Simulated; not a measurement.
# Levels of theory for the phonons of HBr (Fmmm)

Which level is worth its cost for the vibrations of HBr (Fmmm)?

Main program and level: unnamed code; DFT PBEsol, scalar-relativistic, plane waves, PAW, in the first sound run; inputs show where later runs differ.

Report form: the programs' logs are mostly left out.

The database entry behind the starting cell is an old determination (1933), so it need not match the best structure at ambient conditions.

### 1. Set-up

The structure is orthorhombic, space group Fmmm (No. 69). The conventional cell has a = 5.555 Å, b = 5.640 Å, c = 6.063 Å, α = 90.00°, β = 90.00°, γ = 90.00°. H has 4 Br at 2.78 to 2.82 Å nearest. Nearest to Br lie 4 H at 2.78 to 2.82 Å. Farther neighbours and most contacts between anions are not listed.

### 2. Rough relaxation

The start is far from rest, so a relaxation with loose tolerances brings it close first.

The input, input.yaml:

```yaml
crystal:
  lattice:
    - [0.0, 2.82, 3.0315]
    - [2.7775, 0.0, 3.0315]
    - [2.7775, 2.82, 0.0]
  atoms:
    - { symbol: H, position: [0.0, 0.0, 0.0] }
    - { symbol: Br, position: [0.5, 0.5, 0.5] }
kpoints:
  mp_grid: { grid: [6, 6, 6] }
hamiltonian:
  xc: pbesol
scf:
  occupations: { method: gaussian, width: 0.1 }
output:
  forces: true
  stress: true
  eigenvalues: true
relax:
  adjacent_minimum: "off"
  f_tol: 0.05
  max_steps: 80
  cell: { stress_tol: 0.5 }
```

Run with:

```sh
dft run input.yaml --threads 4 --pin off --max-ram 7168MiB --backend cpu --events-out ev --progress --plain --runs-dir out
```

The job ended after 8 s (4 threads of Arm Neoverse V2, shared host; peak memory 0.31 GiB).

The steps of the relaxation:

| step | energy less that of the first step (eV) | largest force component (eV/Å) | pressure (GPa) | volume (Å³) |
| --- | --- | --- | --- | --- |
| 1 | 0.0000 | 0.0000 | -8.44 | 47.49 |
| 2 | -0.3125 | 0.0000 | -8.72 | 42.14 |
| 3 | -0.5889 | 0.0000 | -8.26 | 37.78 |
| 4 | -0.8172 | 0.0000 | -6.82 | 34.34 |
| 5 | -1.0037 | 0.0000 | -5.00 | 31.81 |
| 6 | -1.1865 | 0.0000 | -2.58 | 30.05 |
| 7 | -1.4319 | 0.0000 | 0.06 | 28.70 |
| 8 | -1.6933 | 0.0000 | 3.62 | 27.61 |
| 9 | -1.8734 | 0.0000 | 8.36 | 27.87 |
| 10 | -1.9759 | 0.0000 | 2.96 | 30.43 |
| 11 | -2.0539 | 0.0000 | 1.98 | 32.98 |
| 12 | -2.1029 | 0.0000 | 1.60 | 35.31 |
| 13 | -2.1387 | 0.0000 | 1.29 | 37.39 |
| 14 | -2.1583 | 0.0000 | 0.85 | 39.65 |
| 15 | -2.1555 | 0.0000 | -1.00 | 41.61 |
| 16 | -2.1608 | 0.0000 | 0.33 | 40.33 |
| 17 | -2.1626 | 0.0000 | 0.01 | 41.59 |
| 18* | -2.1802 | 0.0000 | 0.48 | 41.59 |
| 19 | -2.1877 | 0.0000 | 0.29 | 43.69 |
| 20 | -2.1917 | 0.0000 | 0.10 | 46.54 |
| 21 | -2.1921 | 0.0000 | 0.03 | 47.89 |
| 22* | -2.1946 | 0.0000 | 0.06 | 47.89 |

Relaxation steps marked * repeat the geometry before them on a plane-wave basis chosen anew for their cell, so energy and pressure can jump there. Relaxation step 15 was tried and not accepted.

The run keeps the 8 symmetry operations that it works with, so distortions that break them were not tested.

| cell as run | before | after | change |
| --- | --- | --- | --- |
| a (Å) | 4.140 | 5.348 | +29.2 % |
| b (Å) | 4.112 | 4.141 | +0.7 % |
| c (Å) | 3.958 | 4.131 | +4.4 % |
| α (°) | 61.70 | 80.57 | +30.6 % |
| β (°) | 60.97 | 49.80 | -18.3 % |
| γ (°) | 57.33 | 49.63 | -13.4 % |
| volume (Å³/atom) | 23.74 | 23.95 | +0.8 % |

The relaxed structure:

```xyz
2
Lattice="0.0000 3.7760 3.7876 1.6743 0.0000 3.7876 1.6743 3.7760 0.0000" Properties=species:S:1:pos:R:3 pbc="T T T"
H     0.0000    0.0000    0.0000
Br    1.6743    3.7760    3.7876
```

Numbers from this step:

```
pressure           : 0.05806 GPa
gap on the k-mesh  : 1.289 eV
volume per atom    : 23.95 Å³
direct gap on mesh : 1.579 eV
```

In this step the volume went from 23.74 to 23.95 Å³/atom.

### 3. Bringing the structure to rest

Harmonic phonons are second derivatives at a point where the forces vanish, and they are wanted at zero stress, so atoms and cell are relaxed first.

The input, input.yaml:

```yaml
crystal:
  lattice:
    - [0.0, 3.7760286247, 3.7875619549]
    - [1.6743309, 0.0, 3.7875619549]
    - [1.6743309, 3.7760286247, 0.0]
  atoms:
    - { symbol: H, position: [0.0, 0.0, 0.0] }
    - { symbol: Br, position: [0.5, 0.5, 0.5] }
kpoints:
  mp_grid: { grid: [8, 8, 8] }
hamiltonian:
  xc: pbesol
scf:
  occupations: { method: gaussian, width: 0.02 }
output:
  forces: true
  stress: true
  eigenvalues: true
  write_density: true
  write_potential: true
  elf: true
  volumetric_format: npy
relax:
  adjacent_minimum: "off"
  f_tol: 0.005
  max_steps: 80
  cell: { stress_tol: 0.05 }
```

Wall time 4.3 s (4 threads); peak memory 0.36 GiB.

Step by step:

| step | energy less that of the first step (eV) | largest force component (eV/Å) | pressure (GPa) | volume (Å³) |
| --- | --- | --- | --- | --- |
| 1 | 0.0000 | 0.0000 | -0.04 | 47.89 |
| 2 | -0.0001 | 0.0000 | 0.04 | 48.01 |
| 3 | -0.0002 | 0.0000 | 0.09 | 48.38 |
| 4 | -0.0002 | 0.0000 | 0.02 | 49.02 |
| 5 | -0.0001 | 0.0000 | 0.00 | 49.56 |
| 6* | -0.0005 | 0.0000 | 0.00 | 49.56 |

Relaxation steps marked * repeat the geometry before them on a plane-wave basis chosen anew for their cell, so energy and pressure can jump there.

The run keeps the 8 symmetry operations that it works with, so distortions that break them were not tested.

| cell as run | before | after | change |
| --- | --- | --- | --- |
| a (Å) | 5.348 | 5.445 | +1.8 % |
| b (Å) | 4.141 | 4.197 | +1.4 % |
| c (Å) | 4.131 | 4.197 | +1.6 % |
| α (°) | 80.57 | 80.87 | +0.4 % |
| β (°) | 49.80 | 49.57 | -0.5 % |
| γ (°) | 49.63 | 49.56 | -0.1 % |
| volume (Å³/atom) | 23.95 | 24.78 | +3.5 % |

The relaxed structure:

```cif
data_structure
_symmetry_space_group_name_H-M 'P 1'
_symmetry_Int_Tables_number 1
_cell_length_a 5.4446
_cell_length_b 4.1974
_cell_length_c 4.1971
_cell_angle_alpha 80.870
_cell_angle_beta 49.567
_cell_angle_gamma 49.563
_cell_volume 49.56
loop_
_atom_site_label
_atom_site_type_symbol
_atom_site_fract_x
_atom_site_fract_y
_atom_site_fract_z
_atom_site_occupancy
H1 H 0.00000 0.00000 0.00000 1
Br2 Br 0.50000 0.50000 0.50000 1
```

Numbers from this step:

- pressure: 0.003146 GPa
- gap on the k-mesh: 1.418 eV
- volume per atom: 24.78 Å³
- direct gap on mesh: 1.714 eV

ELF in the ac plane of the cell as run, not the conventional one, at fractional y = 0.000, with atoms of H within 0.2 Å of it. It is the smooth field of the valence electrons, not physical close to the nuclei.

Ten even steps from '_' (0.00) to '@' (0.94), each cell a mean:
```
@@@@==..__________________::##
++##++::____________________::
--====--..__________________..
::--====--..______..::..______
__::======::______::----::____
____::====--..____..--====::__
______..----..____..::======::
..______......______..--====--
--..__________________::==++++
**::__________________..--##%%
@@##::__________________..**@@
```
Columns run along a (5.4 Å), rows up along c (4.2 Å). Atoms in or near the plane, at fractional coordinates: H at (0.00, 0.00).

Electrostatic potential energy in the ac plane of the cell as run, not the conventional one, at fractional y = 0.000, with atoms of H within 0.2 Å of it. With pseudopotentials it is smooth inside the atoms' cores, unlike the true potential.

Ten even steps from '_' (-15 eV) to '@' (6 eV), each cell a mean:
```
__..**%%@@@@@@@@@@@@@@@@@@%%==
**==**%%@@@@@@@@@@@@@@@@@@@@%%
%%####%%@@@@@@@@@@@@@@@@@@@@@@
@@%%%%%%@@@@@@@@@@@@@@@@@@@@@@
@@@@@@@@@@@@@@@@@@@@@@@@@@@@@@
@@@@@@@@@@@@@@@@@@@@@@@@@@@@@@
@@@@@@@@@@@@@@@@@@@@@@%%%%@@@@
@@@@@@@@@@@@@@@@@@@@@@%%%%%%%%
%%@@@@@@@@@@@@@@@@@@@@%%##****
==%%@@@@@@@@@@@@@@@@@@@@##==..
__==%%@@@@@@@@@@@@@@@@@@%%++__
```
Columns run along a (5.4 Å; values clipped at the 3rd and 97th percentile), rows up along c (4.2 Å). Atoms in or near the plane, at fractional coordinates: H at (0.00, 0.00).

Valence density in the ac plane of the cell as run, not the conventional one, at fractional y = 0.000, with atoms of H within 0.2 Å of it. It is the smooth field of the valence electrons, not physical close to the nuclei.

Values in e/Å³, 11 rows by 15 columns, each cell a mean:
```
0.8 0.6 0.2 0.1 0.0 0.0 0.0 0.0 0.0 0.0 0.0 0.0 0.0 0.1 0.3
0.3 0.4 0.3 0.1 0.0 0.0 0.0 0.0 0.0 0.0 0.0 0.0 0.0 0.0 0.1
0.1 0.2 0.2 0.1 0.1 0.0 0.0 0.0 0.0 0.0 0.0 0.0 0.0 0.0 0.1
0.1 0.1 0.1 0.1 0.1 0.0 0.0 0.0 0.0 0.0 0.0 0.0 0.0 0.0 0.0
0.0 0.1 0.1 0.1 0.1 0.1 0.0 0.0 0.0 0.0 0.0 0.0 0.0 0.0 0.0
0.0 0.0 0.0 0.1 0.1 0.0 0.0 0.0 0.0 0.0 0.1 0.1 0.1 0.1 0.0
0.0 0.0 0.0 0.0 0.0 0.0 0.0 0.0 0.0 0.0 0.1 0.1 0.1 0.1 0.1
0.1 0.0 0.0 0.0 0.0 0.0 0.0 0.0 0.0 0.0 0.1 0.1 0.2 0.2 0.1
0.1 0.1 0.0 0.0 0.0 0.0 0.0 0.0 0.0 0.0 0.0 0.1 0.2 0.3 0.2
0.4 0.1 0.0 0.0 0.0 0.0 0.0 0.0 0.0 0.0 0.0 0.1 0.1 0.4 0.6
1.0 0.3 0.1 0.0 0.0 0.0 0.0 0.0 0.0 0.0 0.0 0.0 0.1 0.3 0.8
```
Columns run along a (5.4 Å), rows up along c (4.2 Å). Atoms in or near the plane, at fractional coordinates: H at (0.00, 0.00).

In this step the volume went from 23.95 to 24.78 Å³/atom.

### 4. Relaxing to small forces for the phonons

Phonons need a cell at rest on their own settings, so the relaxation is repeated with tight tolerances on forces and stress on the k mesh and occupations of the first response run.

input.yaml, the sections that differ from step 3:

```yaml
crystal:
  lattice:
    - [0.0, 3.8497299458, 3.8500463431]
    - [1.6719536351, 0.0, 3.8500463431]
    - [1.6719536351, 3.8497299458, 0.0]
  atoms:
    - { symbol: H, position: [0.0, 0.0, 0.0] }
    - { symbol: Br, position: [0.5, 0.5, 0.5] }
scf:
  occupations: { method: fixed }
relax:
  adjacent_minimum: "off"
  f_tol: 0.001
  max_steps: 60
  cell: { stress_tol: 0.01 }
# kpoints, hamiltonian, output: as in step 3
```

The job ended after 1.7 s (4 threads; peak memory 0.35 GiB; 5.9 s of CPU time).

Little changed from the start: no atom moved by 0.005 Å and no cell edge by 0.1 %.

This step gave:

- pressure: 0.003138 GPa

Electrostatic potential energy in the ac plane of the cell as run, not the conventional one, at fractional y = 0.000, with atoms of H within 0.2 Å of it. With pseudopotentials it is smooth inside the atoms' cores, unlike the true potential.

Ten even steps from '_' (-15 eV) to '@' (6 eV), each cell a mean:
```
__..**%%@@@@@@@@@@@@@@@@@@%%==
**==**%%@@@@@@@@@@@@@@@@@@@@%%
%%####%%@@@@@@@@@@@@@@@@@@@@@@
@@%%%%%%@@@@@@@@@@@@@@@@@@@@@@
@@@@@@@@@@@@@@@@@@@@@@@@@@@@@@
@@@@@@@@@@@@@@@@@@@@@@@@@@@@@@
@@@@@@@@@@@@@@@@@@@@@@%%%%@@@@
@@@@@@@@@@@@@@@@@@@@@@%%%%%%%%
%%@@@@@@@@@@@@@@@@@@@@%%##****
==%%@@@@@@@@@@@@@@@@@@@@##==..
__==%%@@@@@@@@@@@@@@@@@@%%++__
```
Columns run along a (5.4 Å; values clipped at the 3rd and 97th percentile), rows up along c (4.2 Å). Atoms in or near the plane, at fractional coordinates: H at (0.00, 0.00).

Valence density in the ac plane of the cell as run, not the conventional one, at fractional y = 0.000, with atoms of H within 0.2 Å of it. It is the smooth field of the valence electrons, not physical close to the nuclei.

Values in e/Å³, 11 rows by 15 columns, each cell a mean:
```
0.8 0.6 0.2 0.1 0.0 0.0 0.0 0.0 0.0 0.0 0.0 0.0 0.0 0.1 0.3
0.3 0.4 0.3 0.1 0.0 0.0 0.0 0.0 0.0 0.0 0.0 0.0 0.0 0.0 0.1
0.1 0.2 0.2 0.1 0.1 0.0 0.0 0.0 0.0 0.0 0.0 0.0 0.0 0.0 0.1
0.1 0.1 0.1 0.1 0.1 0.0 0.0 0.0 0.0 0.0 0.0 0.0 0.0 0.0 0.0
0.0 0.1 0.1 0.1 0.1 0.1 0.0 0.0 0.0 0.0 0.0 0.0 0.0 0.0 0.0
0.0 0.0 0.0 0.1 0.1 0.0 0.0 0.0 0.0 0.0 0.1 0.1 0.1 0.1 0.0
0.0 0.0 0.0 0.0 0.0 0.0 0.0 0.0 0.0 0.0 0.1 0.1 0.1 0.1 0.1
0.1 0.0 0.0 0.0 0.0 0.0 0.0 0.0 0.0 0.0 0.1 0.1 0.2 0.2 0.1
0.1 0.1 0.0 0.0 0.0 0.0 0.0 0.0 0.0 0.0 0.0 0.1 0.2 0.3 0.2
0.4 0.1 0.0 0.0 0.0 0.0 0.0 0.0 0.0 0.0 0.0 0.1 0.1 0.4 0.6
1.0 0.3 0.1 0.0 0.0 0.0 0.0 0.0 0.0 0.0 0.0 0.0 0.1 0.3 0.8
```
Columns run along a (5.4 Å), rows up along c (4.2 Å). Atoms in or near the plane, at fractional coordinates: H at (0.00, 0.00).

ELF in the ac plane of the cell as run, not the conventional one, at fractional y = 0.000, with atoms of H within 0.2 Å of it. It is the smooth field of the valence electrons, not physical close to the nuclei.

Ten even steps from '0' (0.00) to '9' (0.94), each cell a mean:
```
994100000000027
575200000000002
344310000000001
234431000121000
024442000233200
002443100134420
000133100124442
100011100013443
310000000002455
620000000001378
972000000000169
```
Columns run along a (5.4 Å), rows up along c (4.2 Å). Atoms in or near the plane, at fractional coordinates: H at (0.00, 0.00).

The forces vanish by symmetry and the pressure is 0.003 GPa, within the tolerances set. The cell now holds 24.78 Å³/atom. Within 0.01 Å the structure now has space group I4/mmm, not the Fmmm of the start.

### 5. Phonons at this level, cutoff 420 eV, level PBEsol, PAW

Phonons at the base level, against which the other rungs are read.

input.yaml, the sections that differ from step 4:

```yaml
output:
  eigenvalues: true
phonons:
  method: dfpt
  dielectric: true
  rigid_motions: translations
  raman: true
  qmesh: [2, 2, 2]
  temperatures: { t_max: 1000, t_step: 50 }
  qpath:
    path:
      - [[0.0, 0.0, 0.0], [-0.49995891, 2.055e-05, -0.49997945], [8.218e-05, 0.50004109, -0.49995891], [0.0, 0.0, 0.0], [0.0, 0.34430229, 0.34430229]]
      - [[8.218e-05, 0.6557388, -0.3442612], [8.218e-05, 0.50004109, -0.49995891]]
      - [[-0.49995891, 2.055e-05, -0.49997945], [-0.49995891, 0.25002055, -0.24997945], [4.109e-05, 0.50002055, 2.055e-05], [0.0, 0.0, 0.0]]
    npoints: 10
# crystal, kpoints, hamiltonian, scf: as in step 4
# relax: removed
```

The job ended after 4.6 min (4 threads; peak memory 2.9 GiB).

This step gave:

```
sum-rule residual before enforcement                    : 2.79e-4 eV/Å²
miss of the charge sum rule                             : 0.2860 e
estimated error of the dielectric tensor                : 2.884
estimated error of the Born charges                     : 2.289 e
lowest frequency on the path                            : -2187 cm⁻¹
point group                                             : mmm
highest frequency on the path or at a solved wavevector : 2252 cm⁻¹
highest optical mode at the zone centre (no LO-TO term) : -985.2 cm⁻¹
lowest optical zone-centre mode                         : -2184 cm⁻¹
mean high-frequency dielectric constant                 : 7.537
largest Born charge (third of the trace)                : 3.576 e
top of the zone-centre spectrum with the field          : 1014 cm⁻¹
lowest mode on the q mesh (acoustic modes at Γ apart)   : -2187 cm⁻¹
```

Without the LO-TO term. Patterns of degenerate modes are one choice out of their space. The modes at Γ (shares of kinetic energy by element, %) (negative means imaginary):

| mode | frequency (cm⁻¹) | symmetry | H % | Br % |
| --- | --- | --- | --- | --- |
| 1 | -2184.3 | B3u | 99 | 1 |
| 2 | -985.2 | not assigned | 99 | 1 |
| 3 | -985.2 | not assigned | 99 | 1 |
| 4 | 0.0 | acoustic | 1 | 99 |
| 5 | 0.0 | acoustic | 1 | 99 |
| 6 | 0.0 | acoustic | 1 | 99 |

Displacements in mode 1 (-2184.3 cm⁻¹), the largest set to 1:
```
H1   1.00  0.00  0.00
Br2 -0.01  0.00  0.00
```

Displacements in mode 3 (-985.2 cm⁻¹), the largest set to 1:
```
H1   0.00  0.00  1.00
Br2  0.00  0.00 -0.01
```

Interpolated from a 2×2×2 q mesh, rough between the solved points, with the LO-TO term (at Γ the limit along the path; where Γ stands inside the path, tables give the limit on arrival). The phonon branches at the labelled points (cm⁻¹):

| point | branch 1 | branch 2 | branch 3 | branch 4 | branch 5 | branch 6 |
| --- | --- | --- | --- | --- | --- | --- |
| Γ | -2184 | -985 | -975 | 0 | 0 | 0 |
| halfway | -2185 | -985 | -976 | -5 | 16 | 22 |
| X | -2186 | -986 | -977 | -7 | 23 | 31 |
| halfway | -2187 | -983 | -979 | 22 | 28 | 31 |
| M | -2187 | -980 | -980 | 32 | 32 | 33 |
| halfway | -2186 | -986 | -976 | 20 | 23 | 24 |
| Γ | -2184 | -985 | -975 | 0 | 0 | 0 |
| halfway | -244 | -240 | -240 | 218 | 218 | 2130 |
| Z | -374 | -374 | -273 | 129 | 129 | 2155 |
| jump to Z0 | -374 | -374 | -273 | 129 | 129 | 2155 |
| halfway | -836 | -836 | -221 | 36 | 36 | 1342 |
| M | -2187 | -980 | -980 | 32 | 32 | 33 |
| jump to X | -2186 | -986 | -977 | -7 | 23 | 31 |
| halfway | -603 | -601 | -277 | 56 | 65 | 2175 |
| P | -125 | -125 | 270 | 529 | 529 | 1772 |
| halfway | -125 | -125 | 270 | 527 | 530 | 1772 |
| N | -125 | -125 | 270 | 526 | 532 | 1772 |
| halfway | -602 | -599 | -276 | 57 | 60 | 2230 |
| Γ | -986 | -985 | 0 | 0 | 0 | 885 |

Optical modes at the zone centre, without and with the macroscopic field of the longitudinal modes; each column is sorted by frequency, so a row need not hold one and the same mode. Modes with and without the field, by row:

| rank among optical modes | no field (cm⁻¹) | q along (1, 0, 0) (cm⁻¹) | q along (0, 1, 0) (cm⁻¹) |
| --- | --- | --- | --- |
| 1 | -2184 | -985.2 | -2184 |
| 2 | -985.2 | -985.2 | -985.2 |
| 3 | -985.2 | 1014 | -975.2 |

High-frequency dielectric tensor, which the program warns is not settled by the k meshes in reach. Tensor:

|  | x | y | z |
| --- | --- | --- | --- |
| x | 18.3 | 0 | 0 |
| y | 0 | 2.155 | 0 |
| z | 0 | 0 | 2.155 |

Born charge (rows field, columns displacement) (e), principal values of the symmetric part by kind of site:

| atom | atoms with these values | low | middle | high | mean |
| --- | --- | --- | --- | --- | --- |
| H1 | 1 | 0.21 | 0.21 | 10.31 | 3.58 |
| Br2 | 1 | -10.31 | -0.21 | -0.21 | -3.58 |

In full for H1:

```
10.31  0.00  0.00
 0.00  0.21  0.00
 0.00  0.00  0.21
```

Acoustic zeros apart, the lowest mode solved is imaginary, 2187.4i cm⁻¹, so the energy falls along it.

The log warns of the k mesh: “the force constants stand on the 8×8×8 k-mesh, whose period is 7.97 times the interband length at k = (0.0000, -0.5000, -0.5000), direct gap 1.944 eV, under 14: take them and everything formed from them as unconverged”.

### 6. Relaxation at the next level, cutoff 420 eV, level LDA, PAW

LDA is the simplest rung. It overbinds, so a smaller cell is to be expected. The cell is relaxed at this level first, starting from the base cell; the level goes from PBEsol, PAW to LDA, PAW.

This step: DFT LDA, scalar-relativistic, plane waves, PAW.

input.yaml, the sections that differ from step 5:

```yaml
hamiltonian:
  xc: lda
output:
  forces: true
  stress: true
  eigenvalues: true
relax:
  adjacent_minimum: "off"
  f_tol: 0.001
  max_steps: 60
  cell: { stress_tol: 0.01 }
# crystal, kpoints, scf: as in step 5
# phonons: removed
```

Elapsed: 5.4 s, on 4 threads; peak memory 0.34 GiB.

The steps of the relaxation:

| step | energy less that of the first step (eV) | largest force component (eV/Å) | pressure (GPa) | volume (Å³) |
| --- | --- | --- | --- | --- |
| 1 | 0.0000 | 0.0000 | -0.80 | 49.56 |
| 2 | -0.0087 | 0.0000 | -0.50 | 47.71 |
| 3 | -0.0280 | 0.0000 | -0.07 | 42.88 |
| 4 | -0.0335 | 0.0000 | -0.05 | 40.63 |
| 5 | -0.0339 | 0.0000 | -0.01 | 40.14 |
| 6 | -0.0339 | 0.0000 | 0.00 | 40.03 |
| 7* | -0.0318 | 0.0000 | -0.02 | 40.03 |
| 8 | -0.0319 | 0.0000 | 0.00 | 39.85 |
| 9* | -0.0318 | 0.0000 | 0.00 | 39.85 |

Relaxation steps marked * repeat the geometry before them on a plane-wave basis chosen anew for their cell, so energy and pressure can jump there.

The run keeps the 8 symmetry operations that it works with, so distortions that break them were not tested.

| conventional cell, symmetrised | before | after | change |
| --- | --- | --- | --- |
| a (Å) | 5.445 | 4.890 | -10.2 % |
| b (Å) | 5.445 | 4.890 | -10.2 % |
| c (Å) | 3.344 | 3.334 | -0.3 % |
| volume (Å³/atom) | 24.78 | 19.93 | -19.6 % |

Final coordinates:

```xyz
2
Lattice="0.0000 3.4574 3.4574 1.6670 0.0000 3.4574 1.6670 3.4574 0.0000" Properties=species:S:1:pos:R:3 pbc="T T T"
H     0.0000    0.0000    0.0000
Br    1.6670    3.4574    3.4574
```

This step gave:

* pressure: -5.54e-4 GPa
* gap on the k-mesh: 0.8842 eV
* volume per atom: 19.93 Å³
* direct gap on mesh: 1.231 eV

The volume is 19.93 Å³/atom, -19.6 % against the base level.

The cell shrank by 19.6 % in volume.

(Part 1 of 3 ends here.)

[Logs are printed without paths, hosts, clocks, repeated set-up lines and the standing remarks that a program may print on its own settings, such as how far it seeks lower states.]

[Hosts, paths, dates, database ids (printed as entryN), source tags and the programs' standing remarks are cut or masked in the printed files.]
